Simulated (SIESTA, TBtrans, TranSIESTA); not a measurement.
# 1,3-propanediamine between two Au chains (relaxed at zero bias, lead layers held): electron transport

The experiment to be met: break-junction conductances of alkanediamines with 2 to 8 carbon atoms on gold decay with β = 0.91 ± 0.03 per methylene group (Single-molecule circuits with well-defined molecular conductance (2006), arXiv cond-mat/0603281). Which level of theory is enough for the transmission of 1,3-propanediamine between two Au chains (relaxed at zero bias, lead layers held)? The current runs along the third cell vector; the first and last atoms are layers of the leads.

Calculated with SIESTA 5.4.2, TranSIESTA 5.4.2 and TBtrans 5.4.2; PBE, numerical atomic orbitals (DZP), PseudoDojo norm-conserving files converted to PSML; other levels are named step by step, in the first sound run; inputs show where later runs differ.

Most raw output is cut from this account.

## (1) Set-up

The cell holds 25 atoms: 10 Au, 10 H, 2 N and 3 C. Its edges and angles: a = 9.466 Å, b = 9.000 Å, c = 32.037 Å, α = 90.0°, β = 90.0°, γ = 90.0°. Regions: left electrode layer, 3 atoms (3 Au); scattering region, 19 atoms (4 Au, 10 H, 2 N and 3 C); right electrode layer, 3 atoms (3 Au). Vacuum lies along a and b. The structure's axis is c.

## (2) Relaxing the channel

Contact distances set the coupling to the leads, so they are relaxed before any transport step; the lead layers are held so that they stay copies of the electrode cell.

Input file RELAX.fdf:

```
SystemLabel RELAX
NumberOfAtoms 25
NumberOfSpecies 4
%block ChemicalSpeciesLabel
  1 79 Au
  2 1 H
  3 7 N
  4 6 C
%endblock ChemicalSpeciesLabel
LatticeConstant 1.0 Ang
%block LatticeVectors
  9.466413 0.000000 0.000000
  0.000000 9.000000 0.000000
  0.000000 0.000000 32.036877
%endblock LatticeVectors
AtomicCoordinatesFormat Ang
%block AtomicCoordinatesAndAtomicSpecies
  4.733207 4.500000 1.300000 1
  4.733207 4.500000 3.900000 1
  4.733207 4.500000 6.500000 1
  4.733207 4.500000 9.100000 1
  4.733207 4.500000 11.700000 1
  3.338071 3.685817 13.550637 2
  3.338067 5.314173 13.550640 2
  3.951644 4.499997 13.551826 3
  5.419219 3.617738 14.747243 2
  5.419215 5.382258 14.747245 2
  4.770064 4.499996 14.760023 4
  3.250003 3.616951 16.018438 2
  3.250000 5.383034 16.018438 2
  3.902105 4.499994 16.018438 4
  4.770065 4.499995 17.276853 4
  5.419217 5.382256 17.289631 2
  5.419218 3.617736 17.289634 2
  3.951644 4.499997 18.485051 3
  3.338069 5.314175 18.486237 2
  3.338069 3.685819 18.486240 2
  4.733207 4.500000 20.336877 1
  4.733207 4.500000 22.936877 1
  4.733207 4.500000 25.536877 1
  4.733207 4.500000 28.136877 1
  4.733207 4.500000 30.736877 1
%endblock AtomicCoordinatesAndAtomicSpecies
XC.Functional GGA
XC.Authors PBE
PAO.BasisSize DZP
PAO.EnergyShift 0.01 Ry
PAO.SplitNorm 0.15
Mesh.Cutoff 300 Ry
ElectronicTemperature 800 K
Spin non-polarized
MaxSCFIterations 100
SCF.MustConverge false
SCF.DM.Tolerance 0.0002
SCF.H.Tolerance 0.002 eV
SCF.Mixer.Method Pulay
SCF.Mixer.Weight 0.1
SCF.Mixer.History 10
WriteMullikenPop 1
%block kgrid.MonkhorstPack
  1 0 0 0.0
  0 1 0 0.0
  0 0 3 0.0
%endblock kgrid.MonkhorstPack
MD.TypeOfRun Broyden
MD.Steps 40
MD.MaxForceTol 0.05 eV/Ang
MD.MaxDispl 0.15 Ang
Geometry.Must.Converge false
WriteForces true
WriteMDXmol true
%block Geometry.Constraints
  atom [1 -- 3]
  atom [23 -- 25]
%endblock Geometry.Constraints
```

Command:

```
$ OMP_NUM_THREADS=1 mpirun -n 4 siesta RELAX.fdf > relax.out
```

Wall time 2.4 min (4 MPI ranks of Arm Neoverse V2, shared host); peak memory 1.2 GiB.

The steps of the relaxation:

```csv
step,energy less that of the first step (eV)
1,0.0000
2,-0.3050
3,-0.3648
4,-0.3984
5,-0.4194
6,-0.4366
7,-0.4454
8,-0.4521
9,-0.4556
10,-0.4699
11,-0.4681
12,-0.4651
13,-0.4639
14,-0.4634
15,-0.4622
```

The atoms that moved most (Å):

```csv
atom,dx,dy,dz,length
Au5,0.022,0.000,-0.150,0.152
Au21,0.022,0.000,0.150,0.152
H9,0.016,-0.015,-0.060,0.064
H10,0.016,0.015,-0.060,0.064
H17,0.016,-0.015,0.060,0.064
H16,0.016,0.015,0.060,0.064
H7,-0.040,0.018,-0.027,0.051
H19,-0.040,0.018,0.027,0.051
```

The relaxed structure:

```cif
data_structure
_symmetry_space_group_name_H-M 'P 1'
_symmetry_Int_Tables_number 1
_cell_length_a 9.4664
_cell_length_b 9.0000
_cell_length_c 32.0369
_cell_angle_alpha 90.000
_cell_angle_beta 90.000
_cell_angle_gamma 90.000
_cell_volume 2729.47
loop_
_atom_site_label
_atom_site_type_symbol
_atom_site_fract_x
_atom_site_fract_y
_atom_site_fract_z
_atom_site_occupancy
Au1 Au 0.50000 0.50000 0.04058 1
Au2 Au 0.50000 0.50000 0.12173 1
Au3 Au 0.50000 0.50000 0.20289 1
Au4 Au 0.50175 0.50000 0.28260 1
Au5 Au 0.50234 0.50000 0.36051 1
H6 H 0.34846 0.40757 0.42212 1
H7 H 0.34845 0.59245 0.42212 1
N8 N 0.41373 0.49997 0.42244 1
H9 H 0.57412 0.40031 0.45843 1
H10 H 0.57412 0.59969 0.45843 1
C11 C 0.50393 0.50001 0.46004 1
H12 H 0.34356 0.40049 0.50000 1
H13 H 0.34356 0.59951 0.50000 1
C14 C 0.41504 0.50000 0.50000 1
C15 C 0.50393 0.50000 0.53996 1
H16 H 0.57412 0.59969 0.54157 1
H17 H 0.57412 0.40031 0.54157 1
N18 N 0.41373 0.49999 0.57756 1
H19 H 0.34845 0.59244 0.57788 1
H20 H 0.34845 0.40757 0.57788 1
Au21 Au 0.50234 0.50000 0.63949 1
Au22 Au 0.50175 0.50000 0.71740 1
Au23 Au 0.50000 0.50000 0.79711 1
Au24 Au 0.50000 0.50000 0.87827 1
Au25 Au 0.50000 0.50000 0.95942 1
```

This step gave:

```yaml
free_energy: -41504.9706 eV
fermi_energy: -4.194 eV
orbitals: 305
largest_force_component_on_a_free_atom: 0.04593 eV/Å
geometry_steps: 16
```

The path lists 15 of the run's 16 geometries; the energy of the last one is missing from the table. From the first geometry to the last the energy changes by -0.456 eV.

## (3) Bulk run of the lead

This step: PBE, numerical atomic orbitals (DZP), PseudoDojo norm-conserving files converted to PSML; periodic bulk run (SIESTA 5.4.2).

System of this step: principal layer of the lead. The cell holds 3 atoms: 3 Au. Its edges and angles: a = 9.466 Å, b = 9.000 Å, c = 7.800 Å, α = 90.0°, β = 90.0°, γ = 90.0°. Vacuum lies along a and b. The structure's axis is c.

The half-infinite leads enter through self-energies, which come from the Hamiltonian of one bulk principal layer. This run also gives the lead's Fermi level, to which the junction is matched.

Input file ELEC.fdf:

```
SystemLabel ELEC
NumberOfAtoms 3
NumberOfSpecies 4
%block ChemicalSpeciesLabel
  1 79 Au
  2 1 H
  3 7 N
  4 6 C
%endblock ChemicalSpeciesLabel
LatticeConstant 1.0 Ang
%block LatticeVectors
  9.466413 0.000000 0.000000
  0.000000 9.000000 0.000000
  0.000000 0.000000 7.800000
%endblock LatticeVectors
AtomicCoordinatesFormat Ang
%block AtomicCoordinatesAndAtomicSpecies
  4.733207 4.500000 1.300000 1
  4.733207 4.500000 3.900000 1
  4.733207 4.500000 6.500000 1
%endblock AtomicCoordinatesAndAtomicSpecies
XC.Functional GGA
XC.Authors PBE
PAO.BasisSize DZP
PAO.EnergyShift 0.01 Ry
PAO.SplitNorm 0.15
Mesh.Cutoff 300 Ry
ElectronicTemperature 300 K
Spin non-polarized
MaxSCFIterations 200
SCF.MustConverge true
SCF.DM.Tolerance 0.0001
SCF.H.Tolerance 0.001 eV
SCF.Mixer.Method Pulay
SCF.Mixer.Weight 0.1
SCF.Mixer.History 10
WriteMullikenPop 1
%block kgrid.MonkhorstPack
  1 0 0 0.0
  0 1 0 0.0
  0 0 40 0.0
%endblock kgrid.MonkhorstPack
Diag.ParallelOverK true
TS.HS.Save true
TS.DE.Save true
```

Command:

```
$ OMP_NUM_THREADS=1 mpirun -n 4 siesta ELEC.fdf > dzp.lead.out
```

Run time: 4.1 s. Hardware: 4 MPI ranks; peak memory 0.78 GiB.

Numbers from this step:

```
free energy                                    : -12086.7073 eV
Fermi energy                                   : -5.235 eV
orbitals                                       : 57
largest coupling past the next principal layer : 0 eV
```

SIESTA lists orbital radii in bohr. The longest on the lead's atoms, 6.13 bohr, is 3.24 Å, so two such orbitals overlap up to 6.49 Å; the nearest atoms of layers two apart are 10.40 Å apart. The projectors of the pseudopotentials let the Hamiltonian reach a little farther than the overlap.

The open system couples each principal layer to its neighbours alone. The stored Hamiltonian has no element past the next layer.

## (4) The junction at zero bias, case PBE, DZP

This step: PBE, numerical atomic orbitals (DZP), PseudoDojo norm-conserving files converted to PSML; open system by non-equilibrium Green functions (TranSIESTA 5.4.2).

System of this step: 1,3-propanediamine between two Au chains as built, then relaxed. The cell holds 25 atoms: 10 Au, 10 H, 2 N and 3 C. Its edges and angles: a = 9.466 Å, b = 9.000 Å, c = 32.037 Å, α = 90.0°, β = 90.0°, γ = 90.0°. Regions: left electrode layer, 3 atoms (3 Au); scattering region, 19 atoms (4 Au, 10 H, 2 N and 3 C); right electrode layer, 3 atoms (3 Au). Vacuum lies along a and b. The structure's axis is c.

Now the junction itself. A periodic cycle gives a start, then the density is found from Green functions with open boundaries, summed on a complex contour that starts below the deepest valence shell.

Input file DEV.fdf:

```
SystemLabel DEV
NumberOfAtoms 25
NumberOfSpecies 4
%block ChemicalSpeciesLabel
  1 79 Au
  2 1 H
  3 7 N
  4 6 C
%endblock ChemicalSpeciesLabel
LatticeConstant 1.0 Ang
%block LatticeVectors
  9.466413 0.000000 0.000000
  0.000000 9.000000 0.000000
  0.000000 0.000000 32.036877
%endblock LatticeVectors
AtomicCoordinatesFormat Ang
%block AtomicCoordinatesAndAtomicSpecies
  4.733207 4.500000 1.300000 1
  4.733207 4.500000 3.900000 1
  4.733207 4.500000 6.500000 1
  4.749726 4.500000 9.053708 1
  4.755377 4.500006 11.549659 1
  3.298658 3.668173 13.523510 2
  3.298552 5.332031 13.523480 2
  3.916551 4.499772 13.533591 3
  5.434880 3.602752 14.686757 2
  5.434866 5.397208 14.686786 2
  4.770430 4.500083 14.738356 4
  3.252279 3.604435 16.018434 2
  3.252268 5.395562 16.018436 2
  3.928975 4.499973 16.018422 4
  4.770430 4.500028 17.298481 4
  5.434868 5.397202 17.350073 2
  5.434876 3.602772 17.350082 2
  3.916516 4.499921 18.503227 3
  3.298552 5.331948 18.513333 2
  3.298604 3.668115 18.513347 2
  4.755371 4.500004 20.487159 1
  4.749741 4.500000 22.983158 1
  4.733207 4.500000 25.536877 1
  4.733207 4.500000 28.136877 1
  4.733207 4.500000 30.736877 1
%endblock AtomicCoordinatesAndAtomicSpecies
XC.Functional GGA
XC.Authors PBE
PAO.BasisSize DZP
PAO.EnergyShift 0.01 Ry
PAO.SplitNorm 0.15
Mesh.Cutoff 300 Ry
ElectronicTemperature 300 K
Spin non-polarized
MaxSCFIterations 200
SCF.MustConverge true
SCF.DM.Tolerance 0.002
SCF.H.Tolerance 0.03 eV
TS.SCF.DM.Tolerance 0.0001
TS.SCF.H.Tolerance 2.205e-04 Ry
SCF.Mixer.Method Pulay
SCF.Mixer.Weight 0.1
SCF.Mixer.History 10
WriteMullikenPop 1
%block kgrid.MonkhorstPack
  1 0 0 0.0
  0 1 0 0.0
  0 0 5 0.0
%endblock kgrid.MonkhorstPack
%block TS.Elecs
  Left
  Right
%endblock TS.Elecs
%block TS.Elec.Left
  HS ELEC.TSHS
  DM-init bulk
  chemical-potential Left
  semi-inf-direction -A3
  electrode-position 1
  bulk true
  Eta 0.0001 eV
  Out-of-core true
  tbt.Out-of-core false
%endblock TS.Elec.Left
%block TS.Elec.Right
  HS ELEC.TSHS
  DM-init bulk
  chemical-potential Right
  semi-inf-direction +A3
  electrode-position end -1
  bulk true
  Eta 0.0001 eV
  Out-of-core true
  tbt.Out-of-core false
%endblock TS.Elec.Right
%block TS.ChemPots
  Left
  Right
%endblock TS.ChemPots
%block TS.ChemPot.Left
  mu V/2
  contour.eq
    begin
      C-Left
      T-Left
    end
%endblock TS.ChemPot.Left
%block TS.Contour.C-Left
  part circle
  from -130.0 eV + V/2 to -10 kT + V/2
  points 40
  method g-legendre
%endblock TS.Contour.C-Left
%block TS.Contour.T-Left
  part tail
  from prev to inf
  points 10
  method g-fermi
%endblock TS.Contour.T-Left
%block TS.ChemPot.Right
  mu -V/2
  contour.eq
    begin
      C-Right
      T-Right
    end
%endblock TS.ChemPot.Right
%block TS.Contour.C-Right
  part circle
  from -130.0 eV - V/2 to -10 kT - V/2
  points 40
  method g-legendre
%endblock TS.Contour.C-Right
%block TS.Contour.T-Right
  part tail
  from prev to inf
  points 10
  method g-fermi
%endblock TS.Contour.T-Right
TS.Elecs.Neglect.Principal true
TS.Contours.Eq.Pole 2.5 eV
%block TS.Contours.nEq
  neq
%endblock TS.Contours.nEq
%block TS.Contour.nEq.neq
  part line
  from -|V|/2 - 5 kT to |V|/2 + 5 kT
  delta 0.02 eV
  method mid-rule
%endblock TS.Contour.nEq.neq
SaveElectrostaticPotential true
DM.UseSaveDM true
SolutionMethod transiesta
TS.Voltage 0 eV
TS.SCF.dQ.Converge false
TS.Contours.nEq.Eta 0.005 eV
```

Command:

```
$ OMP_NUM_THREADS=1 mpirun -n 4 siesta DEV.fdf > dzp.scf0.out
```

Wall time 25 s (4 MPI ranks); peak memory 1.2 GiB.

Numbers from this step:

* orbitals: 305
* excess charge of the open region: -0.117 e

The open region is not held to a fixed charge; it ends 0.12 electron under neutrality, which is much: levels can be shifted.

## (5) Transmission at zero bias, case PBE, DZP

This step: PBE, numerical atomic orbitals (DZP), PseudoDojo norm-conserving files converted to PSML; open system by non-equilibrium Green functions (TBtrans 5.4.2).

With the Hamiltonian fixed, the transmission follows on an energy grid along the real axis; no further self-consistency is needed.

Input file TBT.fdf:

```
TS.Voltage 0 eV
%block TBT.k
  1 0 0 0.0
  0 1 0 0.0
  0 0 1 0.0
%endblock TBT.k
%block TBT.Contour.line
  from -2.0125 eV to 2.0125 eV
  delta 0.025 eV
  method mid-rule
%endblock TBT.Contour.line
TBT.T.Bulk true
TBT.DOS.Gf true
TBT.T.Eig 3
TBT.Elecs.Eta 0.0001 eV
TBT.DOS.A true
TBT.Current.Orb true
%include DEV.fdf
```

Command:

```
$ OMP_NUM_THREADS=1 mpirun -n 4 tbtrans TBT.fdf > dzp.tbt0.out
```

Elapsed: 1.9 s, on 4 MPI ranks; peak memory 0.22 GiB.

Numbers from this step:

```
transmission at the Fermi level : 0.02031
open channels of the lead       : 0.9996
conductance                     : 0.02107 G₀
thermopower                     : 23.73 μV/K
```

One spin. Transmission against energy, zero at the Fermi level:

energy (eV), transmission and a bar:
```
   -2.000      0.158 ##############
   -1.975      0.350 ##############################
   -1.900      0.052 ####
   -1.800      0.019 ##
   -1.700      0.006 
   -1.600      0.004 
   -1.500      0.005 
   -1.400      0.008 #
   -1.300      0.011 #
   -1.200      0.015 #
   -1.100      0.023 ##
   -1.025      0.040 ###
   -1.000      0.034 ###
   -0.900      0.025 ##
   -0.800      0.021 ##
   -0.700      0.019 ##
   -0.600      0.018 #
   -0.500      0.017 #
   -0.400      0.016 #
   -0.300      0.016 #
   -0.200      0.016 #
   -0.100      0.022 ##
    0.000      0.020 ##
    0.100      0.014 #
    0.200      0.011 #
    0.300      0.009 #
    0.400      0.008 #
    0.500      0.007 #
    0.600      0.006 
    0.700      0.005 
    0.800      0.005 
    0.900      0.004 
    1.000      0.004 
    1.100      0.003 
    1.200      0.003 
    1.300      0.003 
    1.400      0.002 
    1.500      0.002 
    1.600      0.002 
    1.700      0.001 
    1.800      0.001 
    1.900      0.001 
    2.000      0.001
```

Mulliken DOS an atom, one spin over height of the atomic layer and energy from the Fermi level.

log10 of the mean of each cell in states/eV. Values, 12 rows by 9 columns:
```
-1.1 -1.1 -2.1 -2.7 -3.0 -2.7 -2.1 -1.1 -1.1
-1.2 -1.1 -2.1 -2.8 -3.1 -2.8 -2.1 -1.1 -1.2
-1.2 -1.0 -2.1 -2.8 -3.2 -2.8 -2.1 -1.0 -1.2
-1.3 -1.0 -2.1 -2.9 -3.1 -2.9 -2.1 -1.0 -1.3
-1.3 -0.9 -2.1 -2.9 -3.1 -2.9 -2.1 -0.9 -1.3
-0.8 -0.9 -2.0 -2.8 -2.9 -2.8 -2.0 -0.9 -0.8
 0.3 -0.5 -2.0 -2.6 -2.8 -2.6 -2.0 -0.5  0.3
 0.3 -0.4 -2.0 -2.6 -2.8 -2.6 -2.0 -0.4  0.3
 0.7 -0.3 -1.9 -2.6 -2.7 -2.6 -1.9 -0.3  0.7
 0.2 -0.2 -2.0 -2.6 -2.8 -2.6 -2.0 -0.2  0.2
-0.2  0.0 -2.2 -2.6 -2.9 -2.6 -2.2  0.0 -0.2
-0.4  0.8 -1.5 -2.3 -2.4 -2.3 -1.5  0.8 -0.4
```
Columns: height of the atomic layer (Å) from 9.05 to 23.0 (not evenly spaced); rows upwards: energy from the Fermi level (eV) from -2 to 2.

One spin. Open channels of the lead against energy, zero at the Fermi level:

```csv
energy (eV),open channels of the lead
-2.000,3.00
-1.800,3.00
-1.600,3.00
-1.400,3.00
-1.200,3.00
-1.000,5.99
-0.800,5.99
-0.600,4.00
-0.400,4.00
-0.200,4.00
0.000,1.000
0.200,1.000
0.400,1.000
0.600,1.000
0.800,1.000
1.000,1.000
1.200,1.000
1.400,1.000
1.600,1.000
1.800,1.000
2.000,1.000
```

Eigenchannel transmission against energy, zero at the Fermi level:

```csv
energy (eV),channel 1,channel 2,channel 3
-2.000,0.143,0.0134,0.00129
-1.900,0.0516,9.5e-6,1.4e-6
-1.800,0.0190,5.3e-5,1.1e-5
-1.700,0.00584,8.1e-5,1.0e-5
-1.600,0.00380,9.8e-6,3.4e-6
-1.500,0.00521,1.9e-5,9.3e-6
-1.400,0.00778,4.1e-5,8.8e-6
-1.300,0.0111,4.6e-5,8.5e-6
-1.200,0.0154,4.2e-5,8.3e-6
-1.100,0.0226,3.4e-5,8.2e-6
-1.000,0.0336,2.2e-5,8.2e-6
-0.900,0.0252,2.6e-5,8.2e-6
-0.800,0.0214,2.9e-5,8.4e-6
-0.700,0.0187,3.2e-5,8.8e-6
-0.600,0.0175,3.4e-5,9.3e-6
-0.500,0.0167,3.7e-5,9.9e-6
-0.400,0.0162,3.9e-5,1.1e-5
-0.300,0.0160,4.1e-5,1.1e-5
-0.200,0.0157,3.8e-5,1.1e-5
-0.100,0.0217,3.0e-5,9.0e-6
0.000,0.0203,4.6e-11,6.2e-12
0.100,0.0139,1.2e-12,1.1e-13
0.200,0.0110,2.8e-13,2.1e-14
0.300,0.00907,1.1e-13,6.6e-15
0.400,0.00768,5.1e-14,2.7e-15
0.500,0.00663,2.9e-14,1.4e-15
0.600,0.00580,1.8e-14,7.5e-16
0.700,0.00512,1.2e-14,4.5e-16
0.800,0.00455,9.2e-15,3.0e-16
0.900,0.00406,7.3e-15,2.1e-16
1.000,0.00363,6.1e-15,1.5e-16
1.100,0.00324,5.4e-15,1.1e-16
1.200,0.00289,5.0e-15,9.1e-17
1.300,0.00256,4.9e-15,7.4e-17
1.400,0.00225,5.0e-15,6.2e-17
1.500,0.00196,5.3e-15,5.6e-17
1.600,0.00169,6.0e-15,5.0e-17
1.700,0.00143,7.1e-15,4.6e-17
1.800,0.00118,8.9e-15,4.4e-17
1.900,9.4e-4,1.2e-14,4.3e-17
2.000,7.2e-4,1.7e-14,4.1e-17
```

The conductance is 0.0211 G0. By hand: With G0 = 2e²/h = 77.48 µS, G = 0.0211 × 77.48 µS = 1.63 µS, a resistance of 612 kΩ.

## (6) Self-consistent junction, 0 V, case functional LDA

This step: LDA, numerical atomic orbitals (DZP), PseudoDojo norm-conserving files converted to PSML; open system by non-equilibrium Green functions (TranSIESTA 5.4.2).

Changed here: functional LDA. The functional moves the levels of the channel against the Fermi level. The electrode was run again at this level first.

DEV.fdf: that of step 4 with these lines changed.

```diff
@@ -43,4 +43,4 @@
 %endblock AtomicCoordinatesAndAtomicSpecies
-XC.Functional GGA
-XC.Authors PBE
+XC.Functional LDA
+XC.Authors PW92
 PAO.BasisSize DZP
```

Command:

```
$ OMP_NUM_THREADS=1 mpirun -n 4 siesta DEV.fdf > lda.scf0.out
```

Elapsed: 17 s, on 4 MPI ranks; peak memory 1.2 GiB.

The open region is not held to a fixed charge; it ends 0.12 electron under neutrality, which is much: levels can be shifted. The largest force on an atom between the electrode layers and over 3 Å from them is 0.61 eV/Å.

## (7) Transmission at zero bias, case functional LDA

This step: LDA, numerical atomic orbitals (DZP), PseudoDojo norm-conserving files converted to PSML; open system by non-equilibrium Green functions (TBtrans 5.4.2).

TBT.fdf is that of step 5.

Command:

```
$ OMP_NUM_THREADS=1 mpirun -n 4 tbtrans TBT.fdf > lda.tbt0.out
```

The job ended after 1.9 s (4 MPI ranks; peak memory 0.23 GiB).

One spin. The transmission by energy, zero at the Fermi level:

energy (eV), log10 transmission and a bar from the least value:
```
   -2.000       -1.4 ###################
   -1.925       -0.3 ##############################
   -1.900       -0.8 #########################
   -1.800       -1.6 #################
   -1.700       -2.2 ###########
   -1.600       -2.4 ########
   -1.500       -2.3 #########
   -1.400       -2.1 ###########
   -1.300       -1.9 #############
   -1.200       -1.8 ###############
   -1.100       -1.6 ################
   -1.000       -1.5 #################
   -0.900       -1.6 ################
   -0.800       -1.7 ################
   -0.700       -1.7 ###############
   -0.600       -1.7 ###############
   -0.500       -1.8 ###############
   -0.400       -1.8 ###############
   -0.300       -1.8 ###############
   -0.200       -1.8 ##############
   -0.100       -1.6 ################
    0.000       -1.6 ################
    0.100       -1.8 ##############
    0.200       -1.9 #############
    0.300       -2.0 ############
    0.400       -2.1 ###########
    0.500       -2.2 ###########
    0.600       -2.2 ##########
    0.700       -2.3 #########
    0.800       -2.3 #########
    0.900       -2.4 ########
    1.000       -2.4 ########
    1.100       -2.5 #######
    1.200       -2.5 #######
    1.300       -2.6 ######
    1.400       -2.7 #####
    1.500       -2.7 #####
    1.600       -2.8 ####
    1.700       -2.9 ###
    1.800       -3.0 ##
    1.900       -3.1 #
    2.000       -3.2
```

The conductance is 0.0241 G0, 14 % over that of the case PBE, DZP.

## (8) The junction at zero bias, case basis DZ

This step: PBE, numerical atomic orbitals (DZ), PseudoDojo norm-conserving files converted to PSML; open system by non-equilibrium Green functions (TranSIESTA 5.4.2).

Changed here: basis DZ. A smaller basis is cheaper as a rule and a larger one more complete; the conductance shows what that is worth. The electrode was run again at this level first.

DEV.fdf: that of step 6 with these lines changed.

```diff
@@ -43,5 +43,5 @@
 %endblock AtomicCoordinatesAndAtomicSpecies
-XC.Functional LDA
-XC.Authors PW92
-PAO.BasisSize DZP
+XC.Functional GGA
+XC.Authors PBE
+PAO.BasisSize DZ
 PAO.EnergyShift 0.01 Ry
```

Command:

```
$ OMP_NUM_THREADS=1 mpirun -n 4 siesta DEV.fdf > dz.scf0.out
```

The job ended after 21 s (4 MPI ranks; peak memory 1.1 GiB).

The open region is not held to a fixed charge; it ends 0.21 electron under neutrality, which is much: levels can be shifted.

(Continued in part 2 of 2.)

[Logs are printed without paths, hosts, clocks, repeated set-up lines and the standing remarks that a program may print on its own settings, such as how far it seeks lower states.]

[Hosts, paths, dates, database ids (printed as entryN), source tags and the programs' standing remarks are cut or masked in the printed files.]
